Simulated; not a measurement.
# Preparing AlN (P6_3mc) as a host crystal, part 2 of 3

Before any defect goes in: AlN (P6_3mc) at rest, and how it screens a charge.

Plane-wave PAW DFT, PBEsol; relaxation of the host's cell and atoms (the session's first sound run).

So far. Step 3 (Dielectric tensors of the host): The principal values of the electronic dielectric tensor are 4.50, 4.50 and 4.73. The principal values of the static dielectric tensor are 8.21, 8.21 and 9.77.

## 4. Defect free supercell on its symmetric sites

This cell, the one that will hold the defects, is built from the relaxed host. It is run at the k-points of the defect runs; forces that show here come from the change of settings, chiefly the coarser sampling.

This step: plane-wave PAW DFT, PBEsol; single point of the defect-free supercell.

System of this step: AlN (P6_3mc). The cell holds 72 atoms: 36 Al and 36 N. Its edges and angles: a = 9.341 Å, b = 9.341 Å, c = 9.967 Å, α = 90.0°, β = 90.0°, γ = 120.0°.

Input file pristine.point/input.yaml:

```yaml
crystal:
  lattice:
    - [9.3414478983, 0.0, 0.0]
    - [-4.6707239492, 8.0899311881, 0.0]
    - [0.0, 0.0, 9.9670572]
  atoms:
    - { symbol: Al, position: [0.2222222222, 0.1111111111, 0.24849975] }
    - { symbol: Al, position: [0.1111111111, 0.2222222222, 0.49849975] }
    - { symbol: "N", position: [0.1111111111, 0.2222222222, 0.18950025] }
    - { symbol: "N", position: [0.2222222222, 0.1111111111, 0.43950025] }
    - { symbol: Al, position: [0.2222222222, 0.1111111111, 0.74849975] }
    - { symbol: Al, position: [0.1111111111, 0.2222222222, 0.99849975] }
    - { symbol: "N", position: [0.1111111111, 0.2222222222, 0.68950025] }
    - { symbol: "N", position: [0.2222222222, 0.1111111111, 0.93950025] }
    - { symbol: Al, position: [0.2222222222, 0.4444444444, 0.24849975] }
    - { symbol: Al, position: [0.1111111111, 0.5555555556, 0.49849975] }
    - { symbol: "N", position: [0.1111111111, 0.5555555556, 0.18950025] }
    - { symbol: "N", position: [0.2222222222, 0.4444444444, 0.43950025] }
    - { symbol: Al, position: [0.2222222222, 0.4444444444, 0.74849975] }
    - { symbol: Al, position: [0.1111111111, 0.5555555556, 0.99849975] }
    - { symbol: "N", position: [0.1111111111, 0.5555555556, 0.68950025] }
    - { symbol: "N", position: [0.2222222222, 0.4444444444, 0.93950025] }
    - { symbol: Al, position: [0.2222222222, 0.7777777778, 0.24849975] }
    - { symbol: Al, position: [0.1111111111, 0.8888888889, 0.49849975] }
    - { symbol: "N", position: [0.1111111111, 0.8888888889, 0.18950025] }
    - { symbol: "N", position: [0.2222222222, 0.7777777778, 0.43950025] }
    - { symbol: Al, position: [0.2222222222, 0.7777777778, 0.74849975] }
    - { symbol: Al, position: [0.1111111111, 0.8888888889, 0.99849975] }
    - { symbol: "N", position: [0.1111111111, 0.8888888889, 0.68950025] }
    - { symbol: "N", position: [0.2222222222, 0.7777777778, 0.93950025] }
    - { symbol: Al, position: [0.5555555556, 0.1111111111, 0.24849975] }
    - { symbol: Al, position: [0.4444444444, 0.2222222222, 0.49849975] }
    - { symbol: "N", position: [0.4444444444, 0.2222222222, 0.18950025] }
    - { symbol: "N", position: [0.5555555556, 0.1111111111, 0.43950025] }
    - { symbol: Al, position: [0.5555555556, 0.1111111111, 0.74849975] }
    - { symbol: Al, position: [0.4444444444, 0.2222222222, 0.99849975] }
    - { symbol: "N", position: [0.4444444444, 0.2222222222, 0.68950025] }
    - { symbol: "N", position: [0.5555555556, 0.1111111111, 0.93950025] }
    - { symbol: Al, position: [0.5555555556, 0.4444444444, 0.24849975] }
    - { symbol: Al, position: [0.4444444444, 0.5555555556, 0.49849975] }
    - { symbol: "N", position: [0.4444444444, 0.5555555556, 0.18950025] }
    - { symbol: "N", position: [0.5555555556, 0.4444444444, 0.43950025] }
    - { symbol: Al, position: [0.5555555556, 0.4444444444, 0.74849975] }
    - { symbol: Al, position: [0.4444444444, 0.5555555556, 0.99849975] }
    - { symbol: "N", position: [0.4444444444, 0.5555555556, 0.68950025] }
    - { symbol: "N", position: [0.5555555556, 0.4444444444, 0.93950025] }
    - { symbol: Al, position: [0.5555555556, 0.7777777778, 0.24849975] }
    - { symbol: Al, position: [0.4444444444, 0.8888888889, 0.49849975] }
    - { symbol: "N", position: [0.4444444444, 0.8888888889, 0.18950025] }
    - { symbol: "N", position: [0.5555555556, 0.7777777778, 0.43950025] }
    - { symbol: Al, position: [0.5555555556, 0.7777777778, 0.74849975] }
    - { symbol: Al, position: [0.4444444444, 0.8888888889, 0.99849975] }
    - { symbol: "N", position: [0.4444444444, 0.8888888889, 0.68950025] }
    - { symbol: "N", position: [0.5555555556, 0.7777777778, 0.93950025] }
    - { symbol: Al, position: [0.8888888889, 0.1111111111, 0.24849975] }
    - { symbol: Al, position: [0.7777777778, 0.2222222222, 0.49849975] }
    - { symbol: "N", position: [0.7777777778, 0.2222222222, 0.18950025] }
    - { symbol: "N", position: [0.8888888889, 0.1111111111, 0.43950025] }
    - { symbol: Al, position: [0.8888888889, 0.1111111111, 0.74849975] }
    - { symbol: Al, position: [0.7777777778, 0.2222222222, 0.99849975] }
    - { symbol: "N", position: [0.7777777778, 0.2222222222, 0.68950025] }
    - { symbol: "N", position: [0.8888888889, 0.1111111111, 0.93950025] }
    - { symbol: Al, position: [0.8888888889, 0.4444444444, 0.24849975] }
    - { symbol: Al, position: [0.7777777778, 0.5555555556, 0.49849975] }
    - { symbol: "N", position: [0.7777777778, 0.5555555556, 0.18950025] }
    - { symbol: "N", position: [0.8888888889, 0.4444444444, 0.43950025] }
    - { symbol: Al, position: [0.8888888889, 0.4444444444, 0.74849975] }
    - { symbol: Al, position: [0.7777777778, 0.5555555556, 0.99849975] }
    - { symbol: "N", position: [0.7777777778, 0.5555555556, 0.68950025] }
    - { symbol: "N", position: [0.8888888889, 0.4444444444, 0.93950025] }
    - { symbol: Al, position: [0.8888888889, 0.7777777778, 0.24849975] }
    - { symbol: Al, position: [0.7777777778, 0.8888888889, 0.49849975] }
    - { symbol: "N", position: [0.7777777778, 0.8888888889, 0.18950025] }
    - { symbol: "N", position: [0.8888888889, 0.7777777778, 0.43950025] }
    - { symbol: Al, position: [0.8888888889, 0.7777777778, 0.74849975] }
    - { symbol: Al, position: [0.7777777778, 0.8888888889, 0.99849975] }
    - { symbol: "N", position: [0.7777777778, 0.8888888889, 0.68950025] }
    - { symbol: "N", position: [0.8888888889, 0.7777777778, 0.93950025] }
basis:
  ecutwfc: 420
  xc_grid: 2
hamiltonian:
  xc: pbesol
kpoints:
  mp_grid: { grid: [1, 1, 1] }
scf:
  occupations: { method: fermi_dirac, width: 0.01 }
  max_iter: 80
output:
  forces: true
checkpoint:
  write: "../pristine.point.run"
  compress: false
  write_wavefunctions: false
  write_every: 100000
```

Launch:

```sh
dft run input.yaml --threads 4 --pin off --max-ram 7536MiB --backend cpu --events-out ev --progress --plain --runs-dir out
```

Numbers of over 12 decimals in the logs are rounded to 6 here.

The program printed:

```text
[...]
Crystal: 72 atoms, lattice volume = 753.227 Å³
Basis set: ecut = 420 eV, 14757 PW (Γ), exchange–correlation on 128×128×144 points (8 copies of the dense FFT grid, shifted against one another)
Bands: 216, of which v1, the nominal top of the filled ones, is band 144 counted from 1 (143 counted from 0)
Symmetry: 216 space group operations
[...]
k-points: 1
[...]
SCF iter   1: F=—  HF=-32611.184992 eV  |F-HF|=—  |Δ(HF+E_count)|=         —  Δρ=7.17e-3  dr2=3.57e-1  ethr=1.77e-3  ⟨swp⟩=6.0  Hψ=879  notcnv=0  defer=45
[...]
SCF iter   3: F=—  HF=-32611.077553 eV  |F-HF|=—  |Δ(HF+E_count)|=   2.84e-4  Δρ=6.30e-4  dr2=1.47e-3  ethr=2.59e-6  ⟨swp⟩=2.0  Hψ=292  notcnv=0  defer=17
automatic band count: iteration 3 solves 166 bands in place of 216: the levels show a gap, and the empty bands left out lie too high to hold charge; the band table lists the bands solved (type scf.n_extra_bands for more)
SCF iter   4: F=—  HF=-32611.077712 eV  |F-HF|=—  |Δ(HF+E_count)|=   1.59e-4  Δρ=4.80e-5  dr2=1.45e-5  ethr=5.10e-7  ⟨swp⟩=2.0  Hψ=292  notcnv=0  defer=17
[...]
SCF iter   6: F=-32611.076200 eV  HF=-32611.076200 eV  |F-HF|=4.66e-9  |Δ(HF+E_count)|=   1.66e-8  Δρ=1.76e-6  dr2=1.59e-8  ethr=3.47e-11  ⟨swp⟩=3.0  Hψ=458  notcnv=0
SCF 1 converged in 6 iterations: F = -32611.076200 eV  dr2 = 1.59e-8
[...]
SCF converged after 6 iterations
Free energy (F): -32611.076200 eV
[...]
Internal energy: -32611.076200 eV  (E = F + TS)
E sigma→0 (E₀):  -32611.076200 eV
Fermi energy:    9.132672 eV
[...]
--- Forces (eV/Å), atoms counted from 1 ---
  atom   1  Al     0.00000000    -0.00000000    -0.07235536
  atom   2  Al    -0.00000000     0.00000000    -0.07235536
  atom   3  N      0.00000000     0.00000000     0.07235582
  atom   4  N     -0.00000000     0.00000000     0.07235582
  atom   5  Al     0.00000000    -0.00000000    -0.07235536
  atom   6  Al    -0.00000000     0.00000000    -0.07235536
  atom   7  N      0.00000000    -0.00000000     0.07235582
  atom   8  N     -0.00000000     0.00000000     0.07235582
  atom   9  Al    -0.00000000     0.00000000    -0.07235536
  atom  10  Al     0.00000000     0.00000000    -0.07235536
  atom  11  N      0.00000000    -0.00000000     0.07235582
  atom  12  N     -0.00000000     0.00000000     0.07235582
  atom  13  Al     0.00000000    -0.00000000    -0.07235536
  atom  14  Al     0.00000000     0.00000000    -0.07235536
  atom  15  N      0.00000000    -0.00000000     0.07235582
  atom  16  N     -0.00000000     0.00000000     0.07235582
  atom  17  Al    -0.00000000    -0.00000000    -0.07235536
  atom  18  Al     0.00000000     0.00000000    -0.07235536
  atom  19  N      0.00000000    -0.00000000     0.07235582
  atom  20  N     -0.00000000     0.00000000     0.07235582
  atom  21  Al     0.00000000    -0.00000000    -0.07235536
  atom  22  Al     0.00000000    -0.00000000    -0.07235536
  atom  23  N      0.00000000    -0.00000000     0.07235582
  atom  24  N     -0.00000000     0.00000000     0.07235582
  atom  25  Al     0.00000000     0.00000000    -0.07235536
  atom  26  Al    -0.00000000     0.00000000    -0.07235536
  atom  27  N      0.00000000    -0.00000000     0.07235582
  atom  28  N     -0.00000000     0.00000000     0.07235582
  atom  29  Al     0.00000000    -0.00000000    -0.07235536
  atom  30  Al     0.00000000    -0.00000000    -0.07235536
  atom  31  N      0.00000000    -0.00000000     0.07235582
  atom  32  N     -0.00000000     0.00000000     0.07235582
  atom  33  Al     0.00000000    -0.00000000    -0.07235536
  atom  34  Al    -0.00000000    -0.00000000    -0.07235536
  atom  35  N      0.00000000    -0.00000000     0.07235582
  atom  36  N     -0.00000000     0.00000000     0.07235582
  atom  37  Al     0.00000000    -0.00000000    -0.07235536
  atom  38  Al    -0.00000000     0.00000000    -0.07235536
  atom  39  N      0.00000000    -0.00000000     0.07235582
  atom  40  N     -0.00000000     0.00000000     0.07235582
[...]
atom  61  Al     0.00000000    -0.00000000    -0.07235536
  atom  62  Al    -0.00000000     0.00000000    -0.07235536
  atom  63  N      0.00000000    -0.00000000     0.07235582
  atom  64  N     -0.00000000     0.00000000     0.07235582
  atom  65  Al     0.00000000    -0.00000000    -0.07235536
  atom  66  Al    -0.00000000     0.00000000    -0.07235536
  atom  67  N      0.00000000    -0.00000000     0.07235582
  atom  68  N     -0.00000000     0.00000000     0.07235582
  atom  69  Al    -0.00000000     0.00000000    -0.07235536
  atom  70  Al    -0.00000000    -0.00000000    -0.07235536
  atom  71  N      0.00000000    -0.00000000     0.07235582
  atom  72  N     -0.00000000     0.00000000     0.07235582
  max |Σ_I F_I| component: 1.64e-5 eV/Å
```

The job ended after 2.6 s (4 threads of Arm Neoverse V1, shared host; peak memory 0.79 GiB; 9.1 s of CPU time).

Force (size) by element, in eV/Å:

```tsv
element	atoms	mean	spread (r.m.s.)	least	largest
Al	36	0.0724	0.0000	0.0724	0.0724
N	36	0.0724	0.0000	0.0724	0.0724
```

The atoms with the largest values:

```tsv
atom	x, y, z (Å)	force (eV/Å)
N47	0.00, 7.19, 6.87	0.0000, 0.0000, 0.0724
N7	0.00, 1.80, 6.87	0.0000, 0.0000, 0.0724
N23	-3.11, 7.19, 6.87	0.0000, 0.0000, 0.0724
N11	-1.56, 4.49, 1.89	0.0000, 0.0000, 0.0724
N27	3.11, 1.80, 1.89	0.0000, 0.0000, 0.0724
N43	0.00, 7.19, 1.89	0.0000, 0.0000, 0.0724
N39	1.56, 4.49, 6.87	0.0000, 0.0000, 0.0724
N20	-1.56, 6.29, 4.38	0.0000, 0.0000, 0.0724
```

(Part 2 of 3 ends here.)

[Logs are printed without paths, hosts, clocks, repeated set-up lines and the standing remarks that a program may print on its own settings, such as how far it seeks lower states.]

[Hosts, paths, dates, database ids (printed as entryN), source tags and the programs' standing remarks are cut or masked in the printed files.]

[Runs of the host that timed out are not shown.]

[For some hosts the program warned that the k-mesh of the response run may be too coarse for force constants and the static dielectric constant; such warnings are not always shown.]
